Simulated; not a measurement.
# The substitutional impurity Te_Br in Li6MgBr8 (Fm-3m) at charge 0, part 2 of 2

Wanted: the geometry of Te_Br at charge 0 in Li6MgBr8 (Fm-3m), and the states that it brings. We take a cell of 60 host atoms with 1 Br taken out and 1 Te put in.

Plane-wave PAW DFT, PBEsol and r2SCAN; relaxation and single points of a defect supercell.

So far: The structure; Relaxation, PBEsol.

## (3) Single point on the relaxed structure

Level of this step: plane-wave PAW DFT, PBEsol; single point of a neutral defect supercell on the structure relaxed with PBEsol.

Defect states can disperse in a cell of this size, so the energy is taken again at a 2×2×2 shifted mesh, on the relaxed structure. This run also reports how far each state near the gap is spread, and the spin density at the nuclei.

The sampling is now a 2×2×2 shifted mesh.

File q0_M1.point/input.yaml:

```yaml
crystal:
  checkpoint: "../q0_M1.relax.run"
  host: checkpoint
basis:
  ecutwfc: 420
  xc_grid: 2
hamiltonian:
  xc: pbesol
kpoints:
  mp_grid: { grid: [2, 2, 2], shift: [0.5, 0.5, 0.5] }
magnetization:
  spin_polarized: true
  initial_magnetization: 1
  spin_locking: { lock_magnetization: hard }
scf:
  occupations: { method: fermi_dirac, width: 0.01 }
  max_iter: 100
output:
  forces: true
  eigenvalues: true
  charged_corrections:
    epsilon: 3.52
    static_epsilon: 11.03
    defect_position: [0.25, 0.25, 0.75]
  eigenstates: { localisation: true }
  populations: true
  efg: {}
  band_densities: [{ bands: [v1, v1] }, { bands: [c1, c1] }]
  write_density: true
  write_potential: true
  volumetric_format: npy
  elf: true
checkpoint:
  read: "../q0_M1.relax.run"
  write: "../q0_M1.point.run"
  compress: false
  write_wavefunctions: false
  write_every: 100000
```

Launch:

```bash
dft run input.yaml --threads 4 --pin off --max-ram 7536MiB --backend cpu --events-out ev --progress --plain --runs-dir out
```

Numbers of over 12 decimals in the logs are rounded to 6 here.

The log of the run:

```text
[...]
crystal.checkpoint: the structure is that of <dir>, a `relax` run, at its step 6: its result, under pbesol at a charge of 0 e; 60 atoms read, 0 with a starting moment; crystal.structure_sha256 for this input is
Te: output.efg is read without spin–orbit coupling, which moves field gradients at and beside such atoms by some per cent and up to a factor of two; PAW files take it under magnetization.noncollinear and magnetization.spin_orbit
[...]
Crystal: 60 atoms, lattice volume = 1276.281 Å³
Basis set: ecut = 420 eV, 24885 PW (Γ), exchange–correlation on 150×150×150 points (8 copies of the dense FFT grid, shifted against one another)
Bands: 233, of which v1, the nominal top of the filled ones, is band 173 counted from 1 (172 counted from 0)
Symmetry: 1 space group operations
[...]
k-points: 4 of 8 (time reversal used)
[...]
Stability of the state it starts from, as read at its close in the collinear treatment: not read negative (Ritz values of 1 − χ₀K, real part plus size of imaginary part, from 1.0 to 1.6, by its mixing steps under no symmetry); [...]
Starting moments: Σ|m| = 1 μB on 60 of 60 sites; this step starts from the density that it was given
[...]
iter 1 solved again at ethr=9.86e-7 eV; its pass at ethr=3.10e-3 eV (dr2=3.40e-3 eV) is discarded
[...]
SCF iter   6: F=-104342.080032 eV  HF=-104342.080032 eV  |F-HF|=1.82e-9  |Δ(HF+E_count)|=   2.05e-9  Δρ=2.91e-7 (↑2.91e-7 ↓2.80e-7)  dr2=3.78e-9  dr2_m=3.13e-10  M=1.000 μB ∫|m|=1.068 μB  ethr=1.32e-11  ⟨swp⟩=8.5  Hψ=10308  notcnv=0
SCF 1 converged in 6 iterations: F = -104342.080032 eV  dr2 = 3.78e-9
[...]
SCF converged after 6 iterations
[...]
Magnetization: 1.0000 μB (173.0000 up, 172.0000 down)
Absolute magnetization: 1.0679 μB (∫|ρ↑−ρ↓|, with the PAW one-centre terms)
[...]
Per-site moments (μB) at R_I (Å): [(0.000437322, 1.106429), (0.00201085, 1.085248), (0.000567877, 1.106926), [... 57 left out ...]
Free energy (F): -104342.080032 eV
[...]
Internal energy: -104342.080032 eV  (E = F + TS)
E sigma→0 (E₀):  -104342.080032 eV
Entropy (-TS):   -0.000001 eV (-0.000 meV/atom)
Fermi energy:    3.750745 (↑ 5.624233, ↓ 3.750745) eV
[...]
--- Forces (eV/Å), atoms counted from 1 ---
  atom   1  Li    -0.00229691    -0.00100697    -0.00236959
  atom   2  Li     0.00489503     0.00270347    -0.01003521
  [... 4 atoms left out ...]
  atom   7  Li    -0.00389727    -0.00003093    -0.00507920
  [... 1 atom left out ...]
  atom   9  Li     0.01093400    -0.00036790    -0.00030995
  [... 3 atoms left out ...]
  atom  13  Li    -0.00007619    -0.00532450     0.00802643
  [... 3 atoms left out ...]
  atom  17  Li    -0.00189802    -0.01313735     0.00686500
  [... 3 atoms left out ...]
  atom  21  Li     0.00391800     0.00765554    -0.00999044
  [... 11 atoms left out ...]
  atom  33  Te    -0.01667991    -0.00081887     0.00038206
  [... 3 atoms left out ...]
  atom  37  Br     0.00253890    -0.00086041     0.00302065
  [... 1 atom left out ...]
  atom  39  Br    -0.00790017    -0.00298493    -0.00270732
  [... 14 atoms left out ...]
  atom  54  Br     0.00205511     0.00065167    -0.00099877
  [... 6 atoms left out ...]
  max |Σ_I F_I| component: 2.81e-5 eV/Å
--- PAW observables at the nuclei: V_zz in 10²¹ V/m², potentials from the cell's mean, atoms counted from 1 ---
  [... 2 lines on atoms farther from the defect left out ...]
  atom   2  Li V_zz =    -0.066218   η = 0.1747   by run symmetry: allowed
            electrostatic potential = -166.213052 V   contact ρ = 92.840444 e/Å³   contact ρ_s (e/Å³): all electrons +0.001758, valence +0.001714
  [... 8 lines on atoms farther from the defect left out ...]
  atom   7  Li V_zz =    -0.033036   η = 0.4037   by run symmetry: allowed
[...]
atom   9  Li V_zz =    -0.037622   η = 0.3995   by run symmetry: allowed
[...]
atom  13  Li V_zz =    -0.059623   η = 0.2359   by run symmetry: allowed
[...]
atom  17  Li V_zz =    -0.046752   η = 0.2817   by run symmetry: allowed
[...]
atom  21  Li V_zz =    -0.042081   η = 0.3052   by run symmetry: allowed
[...]
atom  33  Te V_zz =   +84.789553   η = 0.0285   by run symmetry: allowed
[...]
atom  37  Br V_zz =    +3.395877   η = 0.5733   by run symmetry: allowed
[...]
atom  39  Br V_zz =    +3.393381   η = 0.3935   by run symmetry: allowed
[...]
atom  54  Br V_zz =    -1.683167   η = 0.4804   by run symmetry: allowed
[...]
--- Band table (eV; the first three rows and the last of 8) ---
[...]
[... further k-points left out ...]
--- Löwdin populations: 60 sites ---
  site symbol       q [e]    m [muB]
     0     Li      2.3966     0.0001
     1     Li      2.4011    -0.0005
  [... 4 atoms left out ...]
     6     Li      2.4021     0.0022
  [... 1 atom left out ...]
     8     Li      2.4007     0.0021
  [... 3 atoms left out ...]
    12     Li      2.4025    -0.0005
  [... 3 atoms left out ...]
    16     Li      2.4009     0.0012
  [... 3 atoms left out ...]
    20     Li      2.4019     0.0012
  [... 11 atoms left out ...]
    32     Te     16.6115     0.7691
  [... 3 atoms left out ...]
    36     Br      7.5339     0.0429
  [... 1 atom left out ...]
    38     Br      7.5328     0.0438
  [... 14 atoms left out ...]
    53     Br      7.5432     0.0272
  [... 6 atoms left out ...]
  spilling = 0.007221 (of n_electrons = 345.000000)
--- Band densities, each state counted as filled ---
  window                                       electrons  max residual (eV)  cut levels
  bands: [v1, v1]                    1.000000 + 1.000000             2.5e-4           0
  bands: [c1, c1]                    1.000000 + 1.000000             3.8e-4           0
```

Elapsed: 4.5 min, on 4 threads of Arm Neoverse V2, shared host; peak memory 5.6 GiB; 14 min of CPU time.

In the SCF lines HF is the Harris–Foulkes energy and dr2 the Hartree energy of the density residual, in eV; the loop may stop once dr2 is under the threshold and the program's other checks hold. Hψ counts applications of the Hamiltonian.

Under PBEsol at a 2×2×2 shifted mesh the largest force component on this structure is 0.02 eV/Å.

States next to the filling edge at the first k-point, on the run's own zero (eigenstates.tsv). The participation number counts the atoms that a state is spread over, of 60; bands count from 0.

```tsv
spin	band	energy (eV)	occupation	participation	largest share on	share
down	166	2.313	1.00	22.4	Br32	0.12
down	167	2.365	1.00	31.3	Br34	0.05
down	168	2.409	1.00	30.9	Br34	0.06
down	169	2.434	1.00	30.3	Br35	0.06
down	170	3.515	1.00	3.2	Te33	0.55
down	171	3.628	1.00	3.4	Te33	0.53
down	172	3.933	0.00	3.0	Te33	0.56
down	173	7.798	0.00	30.2	Mg28	0.07
down	174	8.262	0.00	57.1	Br31	0.02
down	175	8.445	0.00	54.2	Mg28	0.04
down	176	8.690	0.00	13.1	Mg27	0.23
up	167	2.361	1.00	31.3	Br34	0.05
up	168	2.402	1.00	29.7	Br34	0.07
up	169	2.430	1.00	30.2	Br35	0.06
up	170	3.213	1.00	3.8	Te33	0.49
up	171	3.327	1.00	3.3	Te33	0.54
up	172	3.458	1.00	3.5	Te33	0.52
up	173	7.795	0.00	30.4	Mg28	0.07
up	174	8.256	0.00	57.3	Li11	0.02
up	175	8.436	0.00	54.3	Mg28	0.04
up	176	8.683	0.00	13.1	Mg27	0.23
up	177	8.688	0.00	12.3	Mg25	0.24
```

Under PBEsol at the first k-point of a 2×2×2 shifted mesh, the highest filled state is spin down, spread over 3 of 60 atoms, and the lowest empty one, 0.31 eV above it, is spin down, spread over 3 of 60 atoms.

Löwdin populations of the atoms near the centre, and their excess over far atoms of the same element, which can also hold differences between inequivalent host sites (the log counts sites from 0):

```tsv
atom	distance from the centre (Å)	electrons	excess
Te33	0.01	16.612	-
Li2	2.78	2.401	0.005
Li13	2.81	2.402	0.006
Li21	2.82	2.402	0.006
Li17	2.82	2.401	0.005
Li9	2.83	2.401	0.005
Li7	2.85	2.402	0.006
Br37	3.74	7.534	-0.020
```

The largest moments in the atoms' spheres: Te33 0.37, Br39 0.04, Br37 0.03, Br55 0.02, Br54 0.02, Br41 0.02 μB.

Isotropic hyperfine couplings from the contact spin densities (Fermi contact term with core polarisation, no dipolar part), the largest:

```tsv
atom	isotope	distance from the centre (Å)	contact spin density (e/Å³)	A (MHz)
Te33	125Te	0.01	-1.10	232.8
Br37	79Br	3.74	0.382	63.7
Br39	79Br	3.74	0.359	59.8
Br54	79Br	3.79	0.217	36.2
Br55	79Br	3.82	0.191	31.8
Br42	79Br	3.82	0.173	28.8
Br41	79Br	3.83	0.144	23.9
Br35	79Br	7.66	0.0345	5.8
Br57	79Br	3.95	-0.0288	-4.8
Br59	79Br	3.96	-0.0286	-4.8
```

Spin density in the ac plane at fractional y = 0.250, through the centre, with atoms of Li and Br and Te within 0.45 Å of it.

Ten even steps from '0' (0.00 e/Å³) to '9' (0.13 e/Å³), each cell a mean:
```
011000000000000000000000000000
110000110000000000000000000000
000012321000000000000000000000
000136752000000000000000000000
001269831001000000000000000000
001257311243100000000000000000
000122012784200000000000000000
000000037973100000000000000000
000000035531000000000000000000
000000011110000000000000000000
000000000000011000000000000000
000000000000010000000000000000
000000000000000111000000000000
000000000000000111000000000000
000000000000000000000000000000
000000000000000000000000000000
000000000000000000000000000000
000000000000000000000000000000
000000000000000000000000000000
000000000000000000000000000000
000000000000000000000000000000
000000000000000000000000000000
000000000000000000000000000011
000000000000000000000000000011
```
Columns run along a (10.8 Å), rows up along c (10.8 Å). Atoms in or near the plane, at fractional coordinates: Li at (0.00, 0.24), Li at (0.51, 0.76), Li at (0.99, 0.74), Li at (0.50, 0.25), Li at (0.27, 0.01), Li at (0.75, 0.50), Li at (0.24, 0.49), Li at (0.76, 0.00), Br at (0.25, 0.25), Br at (0.75, 0.75), Te at (0.25, 0.75), Br at (0.75, 0.25), Br at (0.01, 0.99), Br at (0.49, 0.51) and more.

Electrostatic potential energy in the ac plane at fractional y = 0.250, through the centre, with atoms of Li and Br and Te within 0.45 Å of it. With pseudopotentials it is smooth inside the atoms' cores, unlike the true potential.

Ten even steps from '_' (-70 eV) to '@' (8 eV), each cell a mean:
```
__..++@@@@@@%%##**%%@@@@@@**::__..**@@@@@@##****%%@@@@@@++__
==**%%@@@@@@@@@@@@@@@@@@@@@@##**##@@@@@@@@@@%%%%@@@@@@@@%%++
@@@@@@@@@@@@@@@@@@@@@@@@@@@@@@@@@@@@@@@@@@@@@@@@@@@@@@@@@@@@
@@@@@@@@@@@@%%##%%%%@@@@@@@@@@@@@@@@@@@@@@@@%%%%@@@@@@@@@@@@
%%@@@@@@@@####@@%%##%%@@@@@@##**##%%@@@@%%++::--**@@@@@@@@%%
**%%@@@@%%##@@@@@@%%##@@@@%%**==++%%@@@@**..____--%%@@@@##**
++##@@@@@@##@@@@@@%%##@@@@@@##**##%%@@@@##::____==%%@@@@##++
%%@@@@@@@@%%########@@@@@@@@@@@@@@@@@@@@@@##++**%%@@@@@@@@%%
@@@@@@@@@@@@@@%%%%@@@@@@@@@@@@@@@@@@@@@@@@@@@@@@@@@@@@@@@@@@
@@@@@@@@@@@@@@@@@@@@@@@@@@@@%%%%@@@@@@@@@@@@@@@@@@@@@@@@@@@@
==**@@@@@@@@%%%%%%@@@@@@@@++::..==%%@@@@@@%%##%%@@@@@@@@##==
__::##@@@@%%**++**%%@@@@%%::____..##@@@@%%**++++%%@@@@%%--__
__::##@@@@%%**++**%%@@@@%%==..__--%%@@@@@@##++**%%@@@@%%--__
==**@@@@@@@@%%%%%%@@@@@@@@%%##**%%@@@@@@@@@@%%%%@@@@@@@@##==
@@@@@@@@@@@@@@@@@@@@@@@@@@@@@@@@@@@@@@@@@@@@@@@@@@@@@@@@@@@@
@@@@@@@@@@@@@@%%%%@@@@@@@@@@@@@@@@@@@@@@@@@@%%%%@@@@@@@@@@@@
##%%@@@@@@%%++::--**@@@@@@@@####%%@@@@@@%%++::--**@@@@@@@@%%
++**@@@@@@**______--%%@@@@%%++==**%%@@@@**..____--%%@@@@%%++
++##@@@@@@##::____==%%@@@@%%****##@@@@@@##::____==%%@@@@%%**
%%@@@@@@@@@@##++**%%@@@@@@@@@@%%@@@@@@@@@@##++**%%@@@@@@@@%%
@@@@@@@@@@@@@@@@@@@@@@@@@@@@@@@@@@@@@@@@@@@@@@@@@@@@@@@@@@@@
%%@@@@@@@@@@@@@@@@@@@@@@@@@@%%##%%@@@@@@@@@@@@@@@@@@@@@@@@@@
--++%%@@@@@@%%####%%@@@@@@##--..--##@@@@@@%%####%%@@@@@@%%++
____++@@@@@@##++++**@@@@@@++______==@@@@@@##++++##@@@@@@++__
```
Columns run along a (10.8 Å; values clipped at the 3rd and 97th percentile), rows up along c (10.8 Å). Atoms in or near the plane, at fractional coordinates: Li at (0.00, 0.24), Li at (0.51, 0.76), Li at (0.99, 0.74), Li at (0.50, 0.25), Li at (0.27, 0.01), Li at (0.75, 0.50), Li at (0.24, 0.49), Li at (0.76, 0.00), Br at (0.25, 0.25), Br at (0.75, 0.75), Te at (0.25, 0.75), Br at (0.75, 0.25), Br at (0.01, 0.99), Br at (0.49, 0.51) and more.

Valence density in the ac plane at fractional y = 0.250, through the centre, with atoms of Li and Br and Te within 0.45 Å of it. It is the smooth field of the valence electrons, not physical close to the nuclei.

Ten steps, logarithmic in the rise over the least value, from '_' (0 e/Å³) to '@' (14 e/Å³), each cell a mean:
```
--====::..____==++::__..::==========::..__::****..__..::====
====--..________________..::--==--::..________________..--==
::::..______........______....::....________....________..::
__________..::----::..__________________..::----::..________
..______..--++####++--..____--++==____..--========::..____..
**::__..::==%%@@@@##--::____++%%##..__::====::--==--..__--**
##--__..::==##@@%%**--..____--++==____::====--====--..__--##
::______..::==++++--::..______________..::--====--::______::
__________..::::::....____........______....::::..__________
::::..________..________..::------..__________________..::::
====::..____..::..____..--========--..____..--::____..::====
--==--::__..**##++____..--==--::====::____++%%**..__..--==--
--==--::__..**##++____..--========--..____==##++____..--==--
====::..____..::..______::--====--::..______..______..::====
::::..______......________........__________....______..::::
__________..::----::..__________________..::----::..________
::______..--========::..____--==::____..--========::..____..
%%==____::====::--==--..__::##%%++____::====::--==--..__::##
##==____::====--====--..__..++**--____::====--====--..__::**
..______..::======--::________________..::--====--::______..
__________....::::..________......______....::::..__________
--::..__________________..::------::..__________________..::
====--::______==++::____::==========::..__..==--______::--==
::====::..__::##%%++__..--====::--==--..__==%%##--__..--====
```
Columns run along a (10.8 Å), rows up along c (10.8 Å). Atoms in or near the plane, at fractional coordinates: Li at (0.00, 0.24), Li at (0.51, 0.76), Li at (0.99, 0.74), Li at (0.50, 0.25), Li at (0.27, 0.01), Li at (0.75, 0.50), Li at (0.24, 0.49), Li at (0.76, 0.00), Br at (0.25, 0.25), Br at (0.75, 0.75), Te at (0.25, 0.75), Br at (0.75, 0.25), Br at (0.01, 0.99), Br at (0.49, 0.51) and more.

## (4) Single point on the relaxed structure, r2SCAN

r2SCAN on the same structure is run to see how far the result rests on the functional, though not on the errors that semilocal functionals share; the sampling changes too, to one point at (¼, ¼, ¼), so differences hold both changes.

The sampling is now one point at (¼, ¼, ¼).

File q0_M1.r2scan/input.yaml:

```yaml
crystal:
  checkpoint: "../q0_M1.relax.run"
  host: checkpoint
basis:
  ecutwfc: 500
  xc_grid: 2
hamiltonian:
  xc: r2scan
kpoints:
  mp_grid: { grid: [1, 1, 1], shift: [0.25, 0.25, 0.25] }
magnetization:
  spin_polarized: true
  initial_magnetization: 1
  spin_locking: { lock_magnetization: hard }
scf:
  occupations: { method: fermi_dirac, width: 0.01 }
  max_iter: 100
output:
  forces: true
  eigenvalues: true
  charged_corrections:
    epsilon: 3.52
    static_epsilon: 11.03
    defect_position: [0.25, 0.25, 0.75]
checkpoint:
  write: "../q0_M1.r2scan.run"
  compress: false
  write_wavefunctions: false
  write_every: 100000
```

The log of the run:

```text
[...]
Warning: This run holds its total moment fixed (magnetization.spin_locking.lock_magnetization: hard) and mixes its density by anderson or broyden (scf.mixing.algorithm, typed or taken by auto). [...]
[...]
Crystal: 60 atoms, lattice volume = 1276.281 Å³
Basis set: ecut = 500 eV, 32423 PW (Γ), exchange–correlation on 160×160×160 points (8 copies of the dense FFT grid, shifted against one another)
Bands: 233, of which v1, the nominal top of the filled ones, is band 173 counted from 1 (172 counted from 0)
Symmetry: 1 space group operations
[...]
k-points: 1
[...]
Starting moments: Σ|m| = 1 μB on 1 of 60 sites
[...]
Fermi energy:    3.809281 (↑ 5.839613, ↓ 3.809281) eV
[...]
--- Forces (eV/Å), atoms counted from 1 ---
  atom   1  Li    -0.00138911    -0.00292713     0.00378377
  atom   2  Li     0.00671379     0.01444954    -0.00821584
  [... 4 atoms left out ...]
  atom   7  Li     0.02565083     0.00010364    -0.00221306
  [... 1 atom left out ...]
  atom   9  Li    -0.01776554    -0.00660049    -0.00718392
  [... 3 atoms left out ...]
  atom  13  Li     0.00060262    -0.01884964     0.00364862
  [... 3 atoms left out ...]
  atom  17  Li     0.00193779    -0.01178674     0.02118121
  [... 3 atoms left out ...]
  atom  21  Li     0.00251558     0.00242213    -0.02475318
  [... 11 atoms left out ...]
  atom  33  Te    -0.01820267     0.00261334     0.00449402
  [... 3 atoms left out ...]
  atom  37  Br    -0.02499990     0.01513614     0.03111492
  [... 1 atom left out ...]
  atom  39  Br     0.02275057     0.01265593    -0.02584059
  [... 14 atoms left out ...]
  atom  54  Br    -0.01619793     0.02117810     0.01433413
  [... 6 atoms left out ...]
  max |Σ_I F_I| component: 1.03e-2 eV/Å
--- Band table (eV) ---
[...]
[key lines of the parts left out:]
SCF converged after 18 iterations
Magnetization: 1.0000 μB (173.0000 up, 172.0000 down)
Free energy (F): -106302.842279 eV
```

Wall time 2.1 min (4 threads); peak memory 4.2 GiB.

Under r2SCAN at one point at (¼, ¼, ¼) the largest force component on this structure is 0.03 eV/Å. Filled and empty levels lie 0.76 eV apart, against 0.30 eV under PBEsol at the same k-points.

The largest moments in the atoms' spheres: Te33 0.40, Br39 0.03, Br37 0.03, Br55 0.02, Br54 0.02, Br41 0.01 μB.

## (5) Results

```json
{"charge": "0", "total moment": "1.00 μB, locked in the input", "energy gained in the first finished relaxation of this state as set up": "0.40 eV, from the randomly displaced start", "largest displacement from the ideal sites (PBEsol)": "0.25 Å", "neighbours of Te33 (PBEsol)": "Li 2.79, Li 2.80, Li 2.82, Li 2.82, Li 2.84, Li 2.84 Å", "move of Te33 off its site": "0.01 Å", "highest filled state at the first k-point": "spin down, spread over 3 of 60 atoms", "lowest empty state at the first k-point": "0.31 eV above it, spin down, spread over 3 of 60 atoms", "largest contact hyperfine coupling": "233 MHz (125Te, Te33)"}
```

What this shows: At charge 0 the cell relaxes by 0.40 eV from its start (a figure that depends in part on that start) in its first finished relaxation; after the last one (PBEsol) atoms stand up to 0.25 Å from the ideal sites; at the first k-point the highest filled state is spread over 3 of 60 atoms and the lowest empty one lies 0.31 eV above it. place-levels (PBEsol) holds charge 0 at 1 μB, and puts (0/−1) at 1.63 eV above the valence top, with a gap of 4.68 eV. The energy fell by 0.400 eV from the randomly displaced start; against the sites as typed, Li9 ends farthest off, by 0.25 Å, once the mean shift is taken out. Keep in mind: PBEsol makes the gap too small and tends to spread out bound carriers; spin–orbit coupling, which can matter with heavy atoms, is left out.

[Logs are printed without paths, hosts, clocks, repeated set-up lines and the standing remarks that a program may print on its own settings, such as how far it seeks lower states.]

[Hosts, paths, dates, database ids (printed as entryN), source tags and the programs' standing remarks are cut or masked in the printed files.]

[A defect's name tells the site on which it was built; relaxed atoms can leave that site.]

[For some hosts the program warned that the k-mesh of the response run may be too coarse for force constants and the static dielectric constant; such warnings are not shown here.]
